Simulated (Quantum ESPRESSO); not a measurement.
# Magnetic state of EuGe2 from several starts, part 3 of 3

Wanted: the moments of EuGe2 and the energy of each order that was tried.

Quantum ESPRESSO 7.5; PBE with U = 4.8 eV on Eu f (atomic projectors); plane waves with SSSP 1.3 efficiency PBE potentials, no spin-orbit coupling.

So far: The starting structure; Run 1 (ferro +); Run 2 (antiferro q=(0,1/2,0) +−); Run 3 (antiferro q=(0,1/2,1/2) +−).

## Step 5: Run 4, typed as antiferro q=(0,0,1/2) +−

The cell is doubled to 6 atoms to hold this order.

The input, pw.in:

```
&CONTROL
  calculation = 'scf'
  prefix = 'pwscf'
  outdir = './tmp'
  pseudo_dir = './pseudo'
  disk_io = 'nowf'
/
&SYSTEM
  ibrav = 0
  celldm(1) = 8
  nat = 6
  ntyp = 3
  ecutwfc = 38
  ecutrho = 300
  nbnd = 57
  occupations = 'smearing'
  smearing = 'fd'
  degauss = 0.00734986
  nspin = 2
  starting_magnetization(1) = 0.4118
  starting_magnetization(2) = -0.4118
  starting_magnetization(3) = 0
/
&ELECTRONS
  conv_thr = 1.2d-08
  electron_maxstep = 150
  mixing_beta = 0.3
/
ATOMIC_SPECIES
Eu1   151.9640 Eu.paw.z_17.atompaw.wentzcovitch.v1.2.upf
Eu2   151.9640 Eu.paw.z_17.atompaw.wentzcovitch.v1.2.upf
Ge     72.6300 ge_pbe_v1.4.uspp.F.UPF
CELL_PARAMETERS alat
   1.0294878053854    0.0000000000000    0.0000000000000
  -0.5147439026809    0.8915625923449    0.0000000000000
   0.0000000000000    0.0000000000000    2.0270276391336
ATOMIC_POSITIONS crystal
Eu1     0.0000000000    0.0000000000    0.0000000000
Eu2     0.0000000000    0.0000000000    0.5000000000
Ge      0.6666666700    0.3333333300    0.2578664650
Ge      0.6666666700    0.3333333300    0.7578664650
Ge      0.3333333300    0.6666666700    0.2421335350
Ge      0.3333333300    0.6666666700    0.7421335350
K_POINTS automatic
8 8 4 0 0 0
HUBBARD {atomic}
U Eu1-4f 4.8000
U Eu2-4f 4.8000
```

Launch:

```
$ OMP_NUM_THREADS=1 mpirun -n 4 pw.x -nk 4 -in pw.in > pw.out
```

The log of the run:

```text
     [... lines left out ...]
Program PWSCF v.7.5 starts
     [... lines left out ...]
     number of atoms/cell      =            6
     [... lines left out ...]
     number of electrons       =        90.00
     number of Kohn-Sham states=           57
     kinetic-energy cutoff     =      38.0000  Ry
     charge density cutoff     =     300.0000  Ry
     scf convergence threshold =      1.2E-08
     [... lines left out ...]
     12 Sym. Ops., with inversion, found
     [... lines left out ...]
     number of k points=    35  Fermi-Dirac smearing, width (Ry)=  0.0073
     [... lines left out ...]
     iteration # 15     ecut=    38.00 Ry     beta= 0.30
     [... lines left out ...]
     Magnetic moment per site  (integrated on atomic sphere of radius R)
     atom   1 (R=0.318)  charge= 15.1308  magn=  6.8791
     atom   2 (R=0.318)  charge= 15.1308  magn= -6.8791
     atom   3 (R=0.246)  charge= 11.9615  magn= -0.0033
     atom   4 (R=0.246)  charge= 11.9615  magn=  0.0033
     atom   5 (R=0.246)  charge= 11.9615  magn=  0.0033
     atom   6 (R=0.246)  charge= 11.9615  magn= -0.0033
     [... lines left out ...]
     Tr[ns(  1)] (up, down, total) =   6.90795  0.01185  6.91980
     [... lines left out ...]
     Tr[ns(  2)] (up, down, total) =   0.01185  6.90795  6.91980
     [... lines left out ...]
     the Fermi energy is    11.2214 ev
!    total energy              =   -2139.85339487 Ry
     estimated scf accuracy    <          2.4E-09 Ry
     smearing contrib. (-TS)   =      -0.00666164 Ry
     [... lines left out ...]
     total magnetization       =     0.00 Bohr mag/cell
     absolute magnetization    =    14.31 Bohr mag/cell
     convergence has been achieved in  15 iterations
```

The job ended after 1.9 min (4 MPI ranks of Intel Xeon 6975P-C (Granite Rapids), shared host; peak memory 1.5 GiB; 7.8 min of CPU time).

Numbers from this step:

```
smearing term TS       : 0.09064 eV
magnetization          : 0 μB
absolute magnetization : 14.30 μB
final state            : antiferromagnetic
largest moment         : 6.879 μB
```

## Step 6: Run 5, typed as no spin polarisation

The input, pw.in:

```
&CONTROL
  calculation = 'scf'
  prefix = 'pwscf'
  outdir = './tmp'
  pseudo_dir = './pseudo'
  disk_io = 'nowf'
/
&SYSTEM
  ibrav = 0
  celldm(1) = 8
  nat = 3
  ntyp = 2
  ecutwfc = 38
  ecutrho = 300
  nbnd = 31
  occupations = 'smearing'
  smearing = 'fd'
  degauss = 0.00734986
/
&ELECTRONS
  conv_thr = 6d-09
  electron_maxstep = 150
  mixing_beta = 0.3
/
ATOMIC_SPECIES
Eu    151.9640 Eu.paw.z_17.atompaw.wentzcovitch.v1.2.upf
Ge     72.6300 ge_pbe_v1.4.uspp.F.UPF
CELL_PARAMETERS alat
   1.0294878053854    0.0000000000000    0.0000000000000
  -0.5147439026809    0.8915625923449    0.0000000000000
   0.0000000000000    0.0000000000000    1.0135138195668
ATOMIC_POSITIONS crystal
Eu      0.0000000000    0.0000000000    0.0000000000
Ge      0.6666666700    0.3333333300    0.5157329300
Ge      0.3333333300    0.6666666700    0.4842670700
K_POINTS automatic
8 8 8 0 0 0
HUBBARD {atomic}
U Eu-4f 4.8000
```

The log of the run:

```text
     [... lines left out ...]
Program PWSCF v.7.5 starts
     [... lines left out ...]
     number of atoms/cell      =            3
     [... lines left out ...]
     number of electrons       =        45.00
     number of Kohn-Sham states=           31
     kinetic-energy cutoff     =      38.0000  Ry
     charge density cutoff     =     300.0000  Ry
     scf convergence threshold =      6.0E-09
     [... lines left out ...]
     12 Sym. Ops., with inversion, found
     [... lines left out ...]
     number of k points=    65  Fermi-Dirac smearing, width (Ry)=  0.0073
     [... lines left out ...]
     iteration # 82     ecut=    38.00 Ry     beta= 0.30
     [... lines left out ...]
     Tr[ns(  1)] =   6.64497
     [... lines left out ...]
     the Fermi energy is    11.3645 ev
!    total energy              =   -1068.86487524 Ry
     estimated scf accuracy    <          3.4E-09 Ry
     smearing contrib. (-TS)   =      -0.06310480 Ry
     [... lines left out ...]
     convergence has been achieved in  82 iterations
```

Elapsed: 89 s, on 4 MPI ranks; peak memory 0.84 GiB.

Numbers from this step:

```
smearing term TS : 0.8586 eV
final state      : non-magnetic (no spin polarisation)
```

## Step 7: The states side by side

An order is kept where moments of 0.15 μB or more survive with the typed signs; meshes match where a doubled cell samples the same k points as the first cell.

Orders:

```
                     start        final state  typed order kept  energy over the lowest (meV a seeded atom)  largest site moment (μB)  net moment (μB a cell of the first run)  mesh matched  CPU time (s)
                   ferro +      ferromagnetic               yes                                       10.07                     6.866                                     7.03           yes         133.1
  antiferro q=(0,1/2,0) +-  antiferromagnetic               yes                                       2.417                      6.88                                        0           yes         874.1
antiferro q=(0,1/2,1/2) +-  antiferromagnetic               yes                                       5.417                     6.874                                        0           yes         802.3
  antiferro q=(0,0,1/2) +-  antiferromagnetic               yes                                           0                     6.879                                        0           yes         466.1
      no spin polarisation       non-magnetic                 -                                       14447                         0                                        0           yes         354.3
```

## Step 8: Occupations of the corrected shells in the lowest state

Occupations of the Hubbard shells:

```
block  type  shell  spin  electrons                         occupation numbers
    1   Eu1     4f    up      6.908  0.977 0.977 0.987 0.989 0.989 0.992 0.996
    1   Eu1     4f  down     0.0118  0.001 0.002 0.002 0.002 0.002 0.002 0.002
    2   Eu2     4f    up     0.0118  0.001 0.002 0.002 0.002 0.002 0.002 0.002
    2   Eu2     4f  down      6.908  0.977 0.977 0.987 0.989 0.989 0.992 0.996
```

## Step 9: Summary of results

- lowest state found: antiferromagnetic (from antiferro q=(0,0,1/2) +-)
- largest site moment: 6.88 μB
- next state with moments: antiferromagnetic, 2.42 meV a seeded atom higher
- state without moments (under the same U): 14447 meV a seeded atom higher

**Reading.** The two lowest states lie so close that the mesh, the smearing, the functional or spin–orbit coupling could swap them. Under a U the spinless run pays the Hubbard penalty of a partly filled shell, so its energy overstates what forming the moments gains. Only these 5 starts were compared; other wavevectors, canted and longer-period orders were not. The 4f shell is half filled, so the spin-only picture is fair. Energies are free energies at an electronic temperature of 1160 K, which lowers moments and differences where the moments are itinerant. The cutoff lies under the 50 Ry that these files are usually run at. In another run degenerate orbitals of a corrected shell are partly filled, so under the U its energy may be too high.

[Logs and program files are shortened in this print: banners, set-up blocks, solver, clock and traceback lines can be left out without a mark of their own.]

[Logs are printed without paths, hosts, clocks, repeated set-up lines and the standing remarks that a program may print on its own settings, such as how far it seeks lower states.]

[Hosts, paths, dates, database ids (printed as entryN), source tags and the programs' standing remarks are cut or masked in the printed files.]

[Where a cell is said to come from a database of computed structures, the database is the Materials Project.]
